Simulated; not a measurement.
## From HSE06 to G0W0: SiC (Moissanite)

How far does one-shot GW move the HSE06 gap of SiC (Moissanite)?

Calculated with an electronic-structure code; HSE06, then G0W0 on it, plane waves, PAW.

**The experiments to reproduce.**

- Gap 3.02 eV: band gap at cryogenic temperature; bulk crystal (literature value) (quoted in “Silicon carbide diodes for neutron detection”, 2020, arxiv:2009.14696).

- Gap 3 eV: optical absorption onset, approximate; UV-Vis-NIR transmission; bulk crystal (400 micron semi-insulating 6H-SiC wafer) (“Effects of energetic ion irradiation on WSe2/SiC heterostructures”, 2017, pmc:5482891).

- Gap 3.03 eV: indirect gap, experimental literature value; quoted from earlier experiment; bulk crystal (quoted in “Charge spill-out and work function of few-layer graphene on SiC(0001)”, 2018, arxiv:1806.04908).

Report form: the programs' logs are mostly left out.

In doubt: masses and optical values from hybrid runs of this build are listed as unsure (step 3), which bears on the screening that GW takes from such a start.

### 1. Set-up

Symmetry: P6_3mc, No. 186, hexagonal system. Conventional cell: a = 3.081 Å, b = 3.081 Å, c = 15.125 Å, α = 90.00°, β = 90.00°, γ = 120.00°. Si has 4 C at 1.88 to 1.90 Å nearest. Si has 4 C at 1.89 Å nearest. Nearest to Si lie 4 C at 1.89 Å. Nearest to C lie 4 Si at 1.88 to 1.89 Å. C has 4 Si at 1.89 Å nearest. C has 4 Si at 1.89 to 1.90 Å nearest. Farther neighbours are not listed.

Coordinates:

```cif
data_structure
_symmetry_space_group_name_H-M 'P 1'
_symmetry_Int_Tables_number 1
_cell_length_a 3.0810
_cell_length_b 3.0810
_cell_length_c 15.1248
_cell_angle_alpha 90.000
_cell_angle_beta 90.000
_cell_angle_gamma 120.000
_cell_volume 124.34
loop_
_atom_site_label
_atom_site_type_symbol
_atom_site_fract_x
_atom_site_fract_y
_atom_site_fract_z
_atom_site_occupancy
Si1 Si 0.00000 0.00000 0.00000 1
Si2 Si 0.00000 0.00000 0.50000 1
Si3 Si 0.33333 0.66667 0.16640 1
Si4 Si 0.66667 0.33333 0.66640 1
Si5 Si 0.66667 0.33333 0.33290 1
Si6 Si 0.33333 0.66667 0.83290 1
C7 C 0.33333 0.66667 0.04120 1
C8 C 0.66667 0.33333 0.54120 1
C9 C 0.66667 0.33333 0.20800 1
C10 C 0.33333 0.66667 0.70800 1
C11 C 0.00000 0.00000 0.37460 1
C12 C 0.00000 0.00000 0.87460 1
```

The cell and positions come from the Crystallography Open Database and are kept as given unless a step says otherwise. The default PAW set here is soft_2. Its files were made with PBE.

### 2. The starting point: HSE06

The screened hybrid is the usual rung above semilocal functionals: a quarter of exact exchange, cut off beyond a few ångström.

This step: DFT, HSE06, plane waves, PAW.

Input file input.yaml:

```yaml
crystal:
  lattice:
    - [3.081, 0.0, 0.0]
    - [-1.5405, 2.6682242691, 0.0]
    - [0.0, 0.0, 15.1248]
  atoms:
    - { symbol: Si, position: [0.0, 0.0, 0.0] }
    - { symbol: Si, position: [0.0, 0.0, 0.5] }
    - { symbol: Si, position: [0.3333333333, 0.6666666667, 0.1664] }
    - { symbol: Si, position: [0.6666666667, 0.3333333333, 0.6664] }
    - { symbol: Si, position: [0.6666666667, 0.3333333333, 0.3329] }
    - { symbol: Si, position: [0.3333333333, 0.6666666667, 0.8329] }
    - { symbol: C, position: [0.3333333333, 0.6666666667, 0.0412] }
    - { symbol: C, position: [0.6666666667, 0.3333333333, 0.5412] }
    - { symbol: C, position: [0.6666666667, 0.3333333333, 0.208] }
    - { symbol: C, position: [0.3333333333, 0.6666666667, 0.708] }
    - { symbol: C, position: [0.0, 0.0, 0.3746] }
    - { symbol: C, position: [0.0, 0.0, 0.8746] }
kpoints:
  mp_grid: { grid: [6, 6, 2] }
  band_path:
    path:
      - [0.0, 0.0, 0.0]
      - [0.5, 0.0, 0.0]
      - [0.33333333, 0.33333333, 0.0]
      - [0.0, 0.0, 0.5]
      - [0.5, 0.0, 0.5]
      - [0.33333333, 0.33333333, 0.5]
      - [0.5, 0.0, 0.2]
    npoints: 1
hamiltonian:
  xc: hse06
scf:
  occupations: { method: fixed }
  n_extra_bands: 8
output:
  eigenvalues: true
```

On the command line:

```
> dft run input.yaml --threads 4 --pin off --max-ram 138240MiB --backend cuda --events-out ev --progress --plain --runs-dir out --devices 1 --max-vram 26GiB
```

It took 28 s on 1 × NVIDIA H100 80GB HBM3 (shared by 3 runs) with 4 threads of AMD EPYC 7R13 (Zen 3), shared host; peak memory 1.5 GiB.

This step gave:

| Property | Result |
| --- | --- |
| gap | 2.903 eV |
| valence top at | Γ |
| conduction bottom at | M |
| least direct gap | 4.116 eV |
| exact-exchange fraction | 0.25 |

The gap is indirect, with the least direct gap 1.21 eV higher.

### 3. G0W0 on the 6×6×2 mesh

Now the one-shot GW correction: screening in the RPA, then the self-energy of the levels asked for. This step takes hard PAW files.

This step: G0W0 on HSE06, plane waves, PAW.

Changes to input.yaml since step 2:

```diff
@@ -20,18 +20,12 @@
   mp_grid: { grid: [6, 6, 2] }
-  band_path:
-    path:
-      - [0.0, 0.0, 0.0]
-      - [0.5, 0.0, 0.0]
-      - [0.33333333, 0.33333333, 0.0]
-      - [0.0, 0.0, 0.5]
-      - [0.5, 0.0, 0.5]
-      - [0.33333333, 0.33333333, 0.5]
-      - [0.5, 0.0, 0.2]
-    npoints: 1
 hamiltonian:
   xc: hse06
+  pseudopotentials: { kind: paw, source: dft }
 scf:
   occupations: { method: fixed }
-  n_extra_bands: 8
-output:
-  eigenvalues: true
+gw:
+  n_empty_bands: 739
+  ecut_chi: 190.0
+  qp_bands: [v4, c4]
+  qp_kpoints: band_edges
+  screening: { model: contour_deformation }
```

Wall time 3 min (1 × NVIDIA H100 80GB HBM3 (shared by 3 runs) with 4 threads); peak memory 4.4 GiB.

This step gave:

| Quantity | Value |
| --- | --- |
| bands summed | 763 |
| RPA ε∞ on this mesh (eigenvalues) | 5.665, 5.755, 5.755 |
| plane waves in the screening matrix | 747 |
| q-points in the mesh | 72 |
| G0W0 gap on the mesh | 3.297 eV |
| k of the valence top | 0, 0, 0 |
| k of the conduction bottom | 0, -0.5, 0 |
| starting gap on the mesh | 2.904 eV |
| Z at the valence top | 0.8108 |
| Z at the conduction bottom | 0.8343 |
| least direct G0W0 gap on the computed points | 4.544 eV |

The gap on the mesh goes from 2.90 eV to 3.30 eV, a correction of +0.39 eV. Between the two edge states, bare exchange in place of the xc potential would open the gap by 6.12 eV, and correlation takes back 5.73 eV.

Limits: finite bands, cutoff and mesh. v1 is the top filled band, c1 the lowest empty one. The levels before and after the correction (eV, zero at the valence-band top of each column):

|  | conduction bottom | valence top |
| --- | --- | --- |
| HSE06 | 2.90 | 0.00 |
| G0W0 | 3.30 | 0.00 |

|  | level | occupation | energy (eV) |
| --- | --- | --- | --- |
| HSE06 | Γ v3 | 2 | -0.032 |
| HSE06 | Γ v2-v1 | 2 | 0.000 |
| HSE06 | Γ c1 | 0 | 6.346 |
| HSE06 | Γ c2 | 0 | 6.526 |
| HSE06 | Γ c3 | 0 | 6.944 |
| HSE06 | (0 -0.5 0) v3 | 2 | -1.941 |
| HSE06 | (0 -0.5 0) v2 | 2 | -1.785 |
| HSE06 | (0 -0.5 0) v1 | 2 | -1.221 |
| HSE06 | (0 -0.5 0) c1 | 0 | 2.904 |
| HSE06 | (0 -0.5 0) c2 | 0 | 3.118 |
| HSE06 | (0 -0.5 0) c3 | 0 | 4.217 |
| G0W0 | Γ v3 | 2 | -0.028 |
| G0W0 | Γ v2-v1 | 2 | 0.000 |
| G0W0 | Γ c1 | 0 | 6.766 |
| G0W0 | Γ c2 | 0 | 6.939 |
| G0W0 | Γ c3 | 0 | 7.346 |
| G0W0 | (0 -0.5 0) v3 | 2 | -1.975 |
| G0W0 | (0 -0.5 0) v2 | 2 | -1.808 |
| G0W0 | (0 -0.5 0) v1 | 2 | -1.247 |
| G0W0 | (0 -0.5 0) c1 | 0 | 3.297 |
| G0W0 | (0 -0.5 0) c2 | 0 | 3.514 |
| G0W0 | (0 -0.5 0) c3 | 0 | 4.619 |

Mean over the mesh in bins of 0.25 1/Å. Table of static inverse dielectric function, diagonal by length of q+G:

| length of q+G (Å⁻¹) | static inverse dielectric function, diagonal |
| --- | --- |
| 0.21 | 0.187 |
| 0.49 | 0.228 |
| 0.76 | 0.280 |
| 1.03 | 0.339 |
| 1.26 | 0.396 |
| 1.51 | 0.453 |
| 1.76 | 0.513 |
| 2.01 | 0.568 |
| 2.24 | 0.616 |
| 2.50 | 0.667 |
| 2.77 | 0.714 |
| 3.01 | 0.751 |
| 3.24 | 0.783 |
| 3.50 | 0.814 |
| 3.76 | 0.841 |
| 4.00 | 0.864 |
| 4.25 | 0.885 |
| 4.50 | 0.904 |
| 4.75 | 0.921 |
| 5.00 | 0.935 |
| 5.25 | 0.947 |
| 5.50 | 0.957 |
| 5.76 | 0.965 |
| 6.00 | 0.972 |
| 6.25 | 0.977 |
| 6.51 | 0.982 |
| 6.75 | 0.986 |
| 6.96 | 0.988 |

How the two edges are built up, in eV (the quasiparticle level is the starting level plus Σx plus Σc less Vxc):

| run | edge | start | Σx | Σc | Vxc | Z | QP |
| --- | --- | --- | --- | --- | --- | --- | --- |
| G0W0 | valence top | 8.94 | -18.32 | 1.74 | -16.28 | 0.81 | 8.64 |
| G0W0 | conduction bottom | 11.85 | -7.16 | -3.98 | -11.24 | 0.83 | 11.94 |

For a hybrid start, Vxc holds its share of exact exchange.

### 4. Summary of results

```yaml
hse06_gap: 2.90 eV, indirect
g0w0_gap_on_the_mesh: 3.30 eV, from k = Γ to k = (0.000, -0.500, 0.000)
gw_settings: 6×6×2 mesh, 739 empty bands, screening to 190 eV, hard PAW files
known_limits: not at the basis limit
```

**Reading.** G0W0 changes the gap by +0.39 eV, from 2.90 eV to 3.30 eV on the mesh: the valence edge shifts by −0.30 eV and the conduction edge by +0.09 eV on the run's own scale. Z is 0.81 and 0.83 at the edges, as usual for well-defined quasiparticles. The GW step took 3 min, about 6.2 times the 28 s of the HSE06 step. Bands and cutoff are finite, so the gap is not at the basis limit. The miss can reach some tenths of an eV and take either sign; the mesh is an error of its own. Against experiment, by G0W0@HSE06: the gap of 3.30 eV lies +0.28 eV from the measured 3.02 eV (kind not stated, quoted 2020); the gap of 3.30 eV lies +0.30 eV from the measured 3 eV (optical, 2017); the gap of 3.30 eV lies +0.27 eV from the measured 3.03 eV (indirect, quoted 2018). An exciton line or allowed optical edge lies below the quasiparticle gap by the binding energy; a forbidden edge can push the onset above it. The calculation has static nuclei and no excitons; a measured gap holds zero-point and thermal motion, which mostly lowers it.

[Paths, hosts, dates, memory and timing lines, banners, echoed tables and standing remarks are left out of the program output.]

[Logs are printed without paths, hosts, clocks, repeated set-up lines and the standing remarks that a program may print on its own settings, such as how far it seeks lower states.]

[Runs of the session that timed out or met a known fault of the program may be left out.]

[Cells called generated may have been cut or substituted from an entry of the Crystallography Open Database or the Materials Project.]

[Hosts, paths, dates, database ids (printed as entryN), source tags and the programs' standing remarks are cut or masked in the printed files.]
